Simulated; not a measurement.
# From HSE06 to G0W0: H4C2SeSO2 (Pc), part 2 of 2

Aim: the quasiparticle gap of H4C2SeSO2 (Pc), starting from HSE06.

HSE06, then G0W0 on it, plane waves, PAW. Known limits of the many-body steps: finite bands, screening cutoff and k mesh; no spin-orbit coupling in G0W0.

So far. Step 2 (The starting point: HSE06): Over mesh and listed points the gap is 4.223 eV, from k = (-0.500, 0.500, 0.000) to k = (-0.500, 0.000, 0.000). The least direct gap found is 4.463 eV, at k = (-0.500, 0.450, 0.000).

In doubt: masses and optical values from hybrid runs of this build are listed as unsure, which bears on the screening that GW takes from such a start.

## Step 3: The quasiparticle correction

G0W0 replaces the xc potential by a self-energy built once from the orbitals of the start. Levels are corrected in the window of bands that the input names, at points of the mesh.

This step: G0W0 on HSE06, plane waves, PAW; PAW set soft_1.

Input file input.yaml:

```yaml
crystal:
  lattice:
    - [5.6201, 0.0, 0.0]
    - [0.0, 5.429, 0.0]
    - [-4.1064155037, 0.0, 7.782155437]
  atoms:
    - { symbol: H, position: [0.9903275064, 0.7473635647, 0.4660418871] }
    - { symbol: H, position: [0.9903275064, 0.2526364353, 0.9660418871] }
    - { symbol: H, position: [0.9526666536, 0.4949916995, 0.3188623577] }
    - { symbol: H, position: [0.9526666536, 0.5050083005, 0.8188623577] }
    - { symbol: H, position: [0.3242621606, 0.9254302466, -0.0008390993] }
    - { symbol: H, position: [0.3242621606, 0.0745697534, 0.4991609007] }
    - { symbol: H, position: [0.4578783155, 0.1133202744, 0.1941292844] }
    - { symbol: H, position: [0.4578783155, 0.8866797256, 0.6941292844] }
    - { symbol: C, position: [0.8719629278, 0.6686019466, 0.3380623345] }
    - { symbol: C, position: [0.8719629278, 0.3313980534, 0.8380623345] }
    - { symbol: C, position: [0.4713629967, 0.9401030733, 0.1349322238] }
    - { symbol: C, position: [0.4713629967, 0.0598969267, 0.6349322238] }
    - { symbol: Se, position: [0.4847737869, 0.6468803937, 0.274117174] }
    - { symbol: Se, position: [0.4847737869, 0.3531196063, 0.774117174] }
    - { symbol: S, position: [0.8080090367, 0.8871242417, 0.1698405285] }
    - { symbol: S, position: [0.8080090367, 0.1128757583, 0.6698405285] }
    - { symbol: O, position: [0.9794800703, 0.1049310127, 0.2322299963] }
    - { symbol: O, position: [0.9794800703, 0.8950689873, 0.7322299963] }
    - { symbol: O, position: [0.8018265455, 0.7599013105, 0.0217933131] }
    - { symbol: O, position: [0.8018265455, 0.2400986895, 0.5217933131] }
kpoints:
  mp_grid: { grid: [4, 4, 2] }
hamiltonian:
  xc: hse06
  pseudopotentials: { kind: paw, paw: { folder: soft_1 } }
scf:
  occupations: { method: fixed }
gw:
  n_empty_bands: 1091
  ecut_chi: 160.0
  qp_bands: [v4, c4]
  qp_kpoints: band_edges
  screening: { model: contour_deformation }
```

Started as:

```sh
$ dft run input.yaml --threads 2 --pin off --max-ram 92160MiB --backend cuda --events-out ev --progress --plain --runs-dir out --devices 1 --max-vram 13GiB
```

Numbers of over 12 decimals in the logs are rounded to 6 here.

The log of the run:

```text
GPUs: using 1 of 1 available (devices: 1).
[...]
GPU FFT provider: cuFFT
GPU libraries: cuBLAS 13.8.2, cuFFT 12.4.0, cuSOLVER 12.3.4
Crystal: 20 atoms, lattice volume = 237.445 Å³
Basis set: ecut = 420 eV, 4629 PW (Γ)
Bands: 66, of which v1, the nominal top of the filled ones, is band 46 counted from 1 (45 counted from 0)
Symmetry: 2 space group operations
[...]
k-points: 18 of 32 (time reversal used)
[...]
GPU buffer pool allocated for 96000 grid points (all kernels)
[...]
SCF iter   1: F=—  HF=-16149.789762 eV  |F-HF|=—  |Δ(HF+E_count)|=         —  Δρ=1.12e-1  dr2=3.67e1  ethr=1.00e-1  ⟨swp⟩=5.6  Hψ=4141  notcnv=0
[...]
SCF iter   7: F=-16138.464614 eV  HF=-16138.464897 eV  |F-HF|=2.84e-4  |Δ(HF+E_count)|=   2.33e-4  Δρ=4.45e-4  dr2=3.82e-4  ethr=1.50e-6  ⟨swp⟩=3.0  Hψ=3190  notcnv=0
SCF 1 stopped early in 7 iterations: F = -16138.464614 eV  dr2 = 3.82e-4
[...]
GPU FFT provider: cuFFT
GPU libraries: cuBLAS 13.8.2, cuFFT 12.4.0, cuSOLVER 12.3.4
[...]
GPU buffer pool allocated for 96000 grid points (all kernels)
[...]
Frozen-core exchange: fock
SCF iter   1: F=—  HF=-16141.758155 eV  |F-HF|=—  |Δ(HF+E_count)|=         —  Δρ=7.57e-3  dr2=1.40e-1  ethr=4.15e-6  ⟨swp⟩=8.7  Hψ=6407  notcnv=0
[...]
SCF iter   6: F=-16141.735819 eV  HF=-16141.735823 eV  |F-HF|=3.82e-6  |Δ(HF+E_count)|=   5.62e-5  Δρ=5.81e-5  dr2=1.09e-5  ethr=2.57e-7  ⟨swp⟩=3.0  Hψ=3034  notcnv=0
SCF 2 stopped early in 6 iterations: F = -16141.735819 eV  dr2 = 1.09e-5
hybrid outer 1: dexx = +3.270e-2 eV, tail = 1.57e-4 eV
GPU FFT provider: cuFFT
GPU libraries: cuBLAS 13.8.2, cuFFT 12.4.0, cuSOLVER 12.3.4
GPU buffer pool allocated for 96000 grid points (all kernels)
[...]
Frozen-core exchange: fock
SCF iter   1: F=—  HF=-16141.735994 eV  |F-HF|=—  |Δ(HF+E_count)|=         —  Δρ=8.13e-5  dr2=1.27e-5  ethr=8.53e-7  ⟨swp⟩=4.5  Hψ=2777  notcnv=0
[...]
SCF iter   4: F=-16141.735995 eV  HF=-16141.735995 eV  |F-HF|=8.13e-9  |Δ(HF+E_count)|=   6.36e-8  Δρ=2.52e-6  dr2=1.29e-8  ethr=2.79e-10  ⟨swp⟩=3.0  Hψ=3046  notcnv=0
SCF 3 converged in 4 iterations: F = -16141.735995 eV  dr2 = 1.29e-8
[...]
the search or the solves at the SCF's close seem to have found levels that the self-consistency loop had missed (the run counts 1). By its estimate they hold under 1e-12 electrons; where the run keeps them, the occupations were computed again with them
[...]
NSCF: frozen V_eff on 18 k-points
Exchange-term sweep: 0 of 18 (spin, k) points
Exchange-term sweep: 1 of 18 (spin, k) points
Exchange-term sweep: 2 of 18 (spin, k) points
Exchange-term sweep: 3 of 18 (spin, k) points
Exchange-term sweep: 4 of 18 (spin, k) points
Exchange-term sweep: 5 of 18 (spin, k) points
Exchange-term sweep: 6 of 18 (spin, k) points
Exchange-term sweep: 7 of 18 (spin, k) points
Exchange-term sweep: 8 of 18 (spin, k) points
Exchange-term sweep: 9 of 18 (spin, k) points
Exchange-term sweep: 10 of 18 (spin, k) points
Exchange-term sweep: 11 of 18 (spin, k) points
Exchange-term sweep: 12 of 18 (spin, k) points
Exchange-term sweep: 13 of 18 (spin, k) points
Exchange-term sweep: 14 of 18 (spin, k) points
Exchange-term sweep: 15 of 18 (spin, k) points
Exchange-term sweep: 16 of 18 (spin, k) points
Exchange-term sweep: 17 of 18 (spin, k) points
Exchange-term sweep: 18 of 18 (spin, k) points
G₀W₀ screening: q 1/18
[... further progress lines ...]
[...]
Free energy (F): -16141.735995 eV
Frozen-core exchange: fock
[...]
Internal energy: -16141.735995 eV  (E = F + TS)
E sigma→0 (E₀):  -16141.735995 eV
Fermi energy:    2.102660 eV
[...]
--- Band table (eV; the first three rows and the last of 18) ---
  k-point 0: bands = [... 42 lower, -0.1401, -0.1166, 1.4560, 1.5137, 7.0999, 7.4039, 8.0090, 8.0929, ... 10 higher]
  k-point 1: bands = [... 42 lower, -0.1474, -0.1474, 1.5187, 1.5187, 7.0982, 7.0982, 8.0414, 8.0414, ... 10 higher]
  k-point 2: bands = [... 42 lower, -0.2902, -0.0811, 1.5545, 1.7880, 6.8259, 7.3167, 7.9869, 8.1622, ... 10 higher]
  k-point 17: bands = [... 42 lower, -0.3983, -0.3983, 1.8352, 1.8352, 6.5808, 6.5808, 7.4120, 7.4120, ... 10 higher]
  guard bands above this table: 6 of the run's 66 bands. The solve was not asked for them (output.publish_guard_bands: true or output.eigenvalues: true publishes all)
--- G₀W₀: contour deformation, 6 samples at zero and on the imaginary axis and 2 off it, 32 q-points, 1091 empty bands' worth ---
  eigenvalues of the whole cell's RPA ε∞ on this k-mesh (on a slab, of 1 + 4πα/V) = 2.3630, 2.4711, 2.6479; static W/v taken at q = 0 is 0.401323
  bands read: the sum over 1137 bands ends inside a degenerate multiplet in 6 slots, whose members it reads at an even weight; the widest, k=1: bands 1137 to 1138 (counted from 1) at 1/2 each
  gw.qp_kpoints: band_edges: 17 of 18 stored k-points solved, in 1 pass; an edge of the gap read off the rows below is read off those points alone
    valence top: of the k-points left out ik 6 came nearest to being solved in a further pass, in band 46 (counted from 1, as in the quasiparticle table): it holds the edge there only if its correction is more favourable than any solved in that band by at least 0.527 eV; those differ by 0.036 eV
    conduction bottom: of the k-points left out ik 6 came nearest to being solved in a further pass, in band 47 (counted from 1, as in the quasiparticle table): it holds the edge there only if its correction is more favourable than any solved in that band by at least 0.594 eV; those differ by 0.070 eV
    ik  band        ε_KS         Σx   Σc(E_QP)       V_xc       Z   E_QP_lin       E_QP  E_QP is
     0    43     -0.1401   -22.8017     2.6254   -19.4038  0.8120    -0.9175    -0.9126  root
     0    44     -0.1166   -23.2040     2.7173   -19.7252  0.8109    -0.8828    -0.8781  root
     0    45      1.4560   -17.4290     1.5693   -14.6127  0.8291     0.1948     0.2091  root
     0    46      1.5137   -17.4995     1.5495   -14.7120  0.8287     0.2615     0.2756  root
     0    47      7.0999    -8.9847    -3.6047   -13.4579  0.8385     7.9736     7.9683  root
     0    48      7.4039    -9.2732    -3.7363   -13.9193  0.8342     8.3199     8.3137  root
     0    49      8.0090    -8.1805    -3.9716   -13.0090  0.8405     8.8712     8.8658  root
     0    50      8.0929    -8.1278    -4.0223   -13.0073  0.8404     8.9558     8.9502  root
     1    43     -0.1474   -22.7752     2.6052   -19.3870  0.8123    -0.9354    -0.9304  root
     1    44     -0.1474   -22.7752     2.6052   -19.3870  0.8123    -0.9354    -0.9304  root
     1    45      1.5187   -17.5559     1.5620   -14.7536  0.8289     0.2645     0.2785  root
     1    46      1.5187   -17.5559     1.5620   -14.7536  0.8289     0.2645     0.2785  root
     1    47      7.0982    -8.8404    -3.5611   -13.2531  0.8400     7.9547     7.9498  root
     1    48      7.0982    -8.8404    -3.5611   -13.2531  0.8400     7.9547     7.9498  root
     1    49      8.0414    -8.0722    -3.9885   -12.9092  0.8405     8.8952     8.8899  root
     1    50      8.0414    -8.0722    -3.9885   -12.9092  0.8405     8.8952     8.8899  root
     2    43     -0.2902   -22.7943     2.6586   -19.3524  0.8109    -1.0786    -1.0734  root
     2    44     -0.0811   -23.1025     2.6934   -19.6445  0.8115    -0.8504    -0.8457  root
     2    45      1.5545   -17.5606     1.5535   -14.7691  0.8296     0.3027     0.3165  root
     2    46      1.7880   -17.7676     1.4966   -15.0447  0.8305     0.5487     0.5616  root
     2    47      6.8259    -8.5019    -3.4879   -12.7924  0.8439     7.6326     7.6285  root
     2    48      7.3167    -9.2547    -3.6868   -13.8372  0.8349     8.2182     8.2123  root
     2    49      7.9869    -8.0978    -3.9646   -12.9037  0.8421     8.8334     8.8282  root
     2    50      8.1622    -8.2968    -3.9925   -13.1627  0.8388     9.0414     9.0356  root
     3    43     -0.1721   -22.8884     2.6396   -19.4673  0.8117    -0.9585    -0.9535  root
     3    44     -0.1721   -22.8884     2.6396   -19.4673  0.8117    -0.9585    -0.9535  root
     3    45      1.6870   -17.7257     1.5338   -14.9632  0.8300     0.4451     0.4583  root
     3    46      1.6870   -17.7257     1.5338   -14.9632  0.8300     0.4451     0.4583  root
     3    47      7.0411    -8.8392    -3.5779   -13.2637  0.8402     7.8926     7.8877  root
     3    48      7.0411    -8.8392    -3.5779   -13.2637  0.8402     7.8926     7.8877  root
     3    49      8.0923    -8.1928    -4.0061   -13.0635  0.8397     8.9625     8.9568  root
     3    50      8.0923    -8.1928    -4.0061   -13.0635  0.8397     8.9625     8.9568  root
     4    43     -0.3105   -23.5307     2.8788   -19.8957  0.8079    -1.0717    -1.0668  root
     4    44     -0.1301   -22.8011     2.6296   -19.3902  0.8122    -0.9164    -0.9115  root
     4    45      1.7344   -17.8318     1.5249   -15.0819  0.8306     0.4966     0.5094  root
     4    46      2.0360   -18.0767     1.4605   -15.4038  0.8316     0.8117     0.8236  root
     4    47      6.7346    -8.5105    -3.4812   -12.7902  0.8441     7.5372     7.5332  root
     4    48      7.0815    -8.8541    -3.5545   -13.2506  0.8395     7.9284     7.9235  root
     4    49      8.1144    -8.1272    -4.0366   -13.0232  0.8415     8.9793     8.9737  root
     4    50      8.1609    -8.2339    -3.9234   -13.0263  0.8400     9.0357     9.0299  root
[...]
16    47      6.5713    -8.9750    -3.4058   -13.2396  0.8422     7.4346     7.4300  root
    16    48      6.6124    -8.3029    -3.4777   -12.5904  0.8465     7.4261     7.4220  root
    16    49      7.1561    -8.8977    -3.6008   -13.3682  0.8405     8.0310     8.0259  root
    16    50      7.3887    -8.0593    -3.6885   -12.5145  0.8461     8.1595     8.1555  root
    17    43     -0.3983   -23.1260     2.7525   -19.5551  0.8106    -1.2224    -1.2167  root
    17    44     -0.3983   -23.1260     2.7525   -19.5551  0.8106    -1.2224    -1.2167  root
    17    45      1.8352   -17.7964     1.4919   -15.0825  0.8312     0.6006     0.6132  root
    17    46      1.8352   -17.7964     1.4919   -15.0825  0.8312     0.6006     0.6132  root
    17    47      6.5808    -8.8431    -3.4258   -13.1122  0.8433     7.4285     7.4241  root
    17    48      6.5808    -8.8431    -3.4258   -13.1122  0.8433     7.4285     7.4241  root
    17    49      7.4120    -8.6367    -3.7482   -13.2429  0.8412     8.2751     8.2700  root
    17    50      7.4120    -8.6367    -3.7482   -13.2429  0.8412     8.2751     8.2700  root
```

It took 8.3 min on 1 × NVIDIA H100 80GB HBM3 (shared by 6 runs) with 2 threads of AMD EPYC 7R13 (Zen 3), shared host; peak memory 6.9 GiB; 11 min of CPU time.

This step gave:

```
bands summed                                    : 1137
RPA ε∞ on this mesh (eigenvalues)               : 2.363, 2.471, 2.648
plane waves in the screening matrix             : 1083
q-points in the mesh                            : 32
G0W0 gap over the corrected points              : 6.244 eV
k of the valence top                            : -0.5, -0.5, 0
k of the conduction bottom                      : -0.5, 0, 0
starting gap on the mesh                        : 4.223 eV
Z at the valence top                            : 0.8319
Z at the conduction bottom                      : 0.8448
least direct G0W0 gap over the corrected points : 6.523 eV
```

Over 17 of 18 irreducible mesh points the G0W0 gap is 6.244 eV, from k = (-0.500, -0.500, 0.000) to k = (-0.500, 0.000, 0.000). The HSE06 gap of this run on the mesh is 4.223 eV. The two states that bound the G0W0 gap lie that far apart at the start, so the correction of the gap is 6.244 − 4.223 = +2.021 eV.

Labels follow the order of the start: v1 is the top filled band, c1 the lowest empty one; levels that stay degenerate share a row, the window can cut a multiplet, doubted levels are not marked in this list, bands outside the window were not corrected, and the list may be a part of the corrected levels. The levels before and after the correction (eV, zero at the valence-band top of each column):

```
       conduction bottom  valence top
HSE06               4.22         0.00
 G0W0               6.24         0.00
```

|  | level | occupation | energy (eV) |
| --- | --- | --- | --- |
| HSE06 | (-0.5 0 0) v3 | 2 | -2.379 |
| HSE06 | (-0.5 0 0) v2 | 2 | -0.737 |
| HSE06 | (-0.5 0 0) v1 | 2 | -0.467 |
| HSE06 | (-0.5 0 0) c1 | 0 | 4.223 |
| HSE06 | (-0.5 0 0) c2 | 0 | 4.577 |
| HSE06 | (-0.5 0 0) c3 | 0 | 5.145 |
| HSE06 | (-0.5 -0.5 0) v3 | 2 | -2.505 |
| HSE06 | (-0.5 -0.5 0) v2 | 2 | -0.415 |
| HSE06 | (-0.5 -0.5 0) v1 | 2 | 0.000 |
| HSE06 | (-0.5 -0.5 0) c1 | 0 | 4.469 |
| HSE06 | (-0.5 -0.5 0) c2 | 0 | 4.510 |
| HSE06 | (-0.5 -0.5 0) c3 | 0 | 5.053 |
| G0W0 | (-0.5 0 0) v3 | 2 | -1.984 |
| G0W0 | (-0.5 0 0) v2 | 2 | -0.777 |
| G0W0 | (-0.5 0 0) v1 | 2 | -0.486 |
| G0W0 | (-0.5 0 0) c1 | 0 | 6.244 |
| G0W0 | (-0.5 0 0) c2 | 0 | 6.572 |
| G0W0 | (-0.5 0 0) c3 | 0 | 7.236 |
| G0W0 | (-0.5 -0.5 0) v3 | 2 | -2.154 |
| G0W0 | (-0.5 -0.5 0) v2 | 2 | -0.431 |
| G0W0 | (-0.5 -0.5 0) v1 | 2 | 0.000 |
| G0W0 | (-0.5 -0.5 0) c1 | 0 | 6.531 |
| G0W0 | (-0.5 -0.5 0) c2 | 0 | 6.523 |
| G0W0 | (-0.5 -0.5 0) c3 | 0 | 7.127 |

The parts of the quasiparticle energy for the two states that bound the G0W0 gap, in eV on the run's own scale (QP = start + Σx + Σc − Vxc, with Σc at the quasiparticle energy):

```csv
edge,k,band,start,Σx,Σc,Vxc,Z,QP
valence top,"(-0.500, -0.500, 0.000)",46,2.103,−18.140,1.442,−15.495,0.832,0.898
conduction bottom,"(-0.500, 0.000, 0.000)",47,6.326,−8.764,−3.345,−12.927,0.845,7.143
```

For a hybrid start, Vxc holds its share of exact exchange.

## Step 4: The runs together

Each gap is the least one over the points named; times are wall times on shared hosts, not benchmarks. A G0W0 time includes the run's own self-consistent start. Runs with listed points see these and the mesh alone, so an edge that moves elsewhere is missed. Symmetry makes (-0.500, 0.500, 0.000) and (-0.500, -0.500, 0.000) one point.

| level | mesh | files, cutoff | bands summed, screening | points | gap (eV) | valence top | conduction bottom | least direct gap (eV) | time |
| --- | --- | --- | --- | --- | --- | --- | --- | --- | --- |
| HSE06 | 4×4×2 | soft_1 PAW, 420 eV | - | mesh and listed points | 4.223 | (-0.500, 0.500, 0.000) | (-0.500, 0.000, 0.000) | 4.463 | 76 s |
| G0W0@HSE06 | 4×4×2 | soft_1 PAW, 420 eV | 1137, 160 eV | 17 of 18 irreducible mesh points | 6.244 | (-0.500, -0.500, 0.000) | (-0.500, 0.000, 0.000) | 6.523 | 8.3 min |

## Step 5: Results

| Property | Result |
| --- | --- |
| HSE06 gap over mesh and listed points | 4.223 eV, from k = (-0.500, 0.500, 0.000) to k = (-0.500, 0.000, 0.000) |
| G0W0@HSE06 gap over 17 of 18 irreducible mesh points | 6.244 eV, from k = (-0.500, -0.500, 0.000) to k = (-0.500, 0.000, 0.000) |
| GW settings | 4×4×2 mesh, 1091 empty bands, screening to 160 eV, PAW set soft_1 files |
| known limits | finite bands, screening cutoff and k mesh; no spin-orbit coupling in G0W0 |

What this shows: Over 17 of 18 irreducible mesh points the G0W0 gap is 6.244 eV, from k = (-0.500, -0.500, 0.000) to k = (-0.500, 0.000, 0.000). The HSE06 gap of this run on the mesh is 4.223 eV. The two states that bound the G0W0 gap lie that far apart at the start, so the correction of the gap is 6.244 − 4.223 = +2.021 eV. The valence state moves by 0.898 − 2.103 = −1.205 eV and the conduction state by 7.143 − 6.326 = +0.817 eV, on the run's own scale; how far single levels stand from their limit in bands is not shown. Both edges that HSE06 shows over mesh and listed points lie at k points where levels were corrected. Levels at other points were not corrected, so a lower G0W0 gap elsewhere in the zone is not ruled out. No second run with other bands and screening cutoff is shown, so the distance to the basis limit is not known. On another start, G0W0@PBE runs of this series (4×4×2 mesh, soft_1 PAW; not shown as steps) give 5.516 eV with 225 bands and 48 eV, 5.633 eV with 553 bands and 96 eV and 5.679 eV with 1137 bands and 160 eV. G0W0 on other starts in this series, not shown as steps and not all at these settings: 5.679 eV on PBE (4×4×2, soft_1 PAW, 1137 bands, 160 eV) and 5.895 eV on r2SCAN (4×4×2, soft_1 PAW, 1137 bands, 160 eV). Two runs of this series at another level, not shown as steps, test spin-orbit coupling. PBE+SOC against PBE: 2.988 − 2.989 = −0.001 eV, with the same mesh, set of files (read in its fully relativistic form for the spin-orbit run) and cutoff, and both edges at the same k points. The spin-orbit run sees mesh and listed points alone, so its gap is an upper bound: the coupling can move an edge off these points, the more so as this crystal has no centre of inversion, and the change over the zone, its sign included where it is small, is not known. What spin-orbit coupling does to the G0W0 levels was not computed, so no sum with the G0W0 gap is formed. The G0W0 runs are scalar-relativistic. No pair of G0W0 runs that differ in the mesh alone is shown (4×4×2 is a supercell whose nearest images lie 18 Å apart), so the error from the mesh is not known here. G0W0 is shown with one set of atomic data (soft_1 PAW), so the error from the files is not known here.

[Paths, hosts, dates, memory and timing lines, banners, echoed tables and standing remarks are left out of the program output.]

[Logs are printed without paths, hosts, clocks, repeated set-up lines and the standing remarks that a program may print on its own settings, such as how far it seeks lower states.]

[Runs of the session that timed out or met a known fault of the program may be left out.]

[Cells called generated may have been cut or substituted from an entry of the Crystallography Open Database or the Materials Project.]

[Hosts, paths, dates, database ids (printed as entryN), source tags and the programs' standing remarks are cut or masked in the printed files.]

[Where an RPA ε∞ is given, it is that of the G0W0 mesh and is not shown converged in it. Names of k-points follow the symmetry that the program found, which can be lower than the space group named. Band edges on a path are those of the sampled points; other points can move an edge, and change direct to indirect where valleys lie close.]

[Hybrid gaps are those of their k-mesh and are not shown converged in it.]
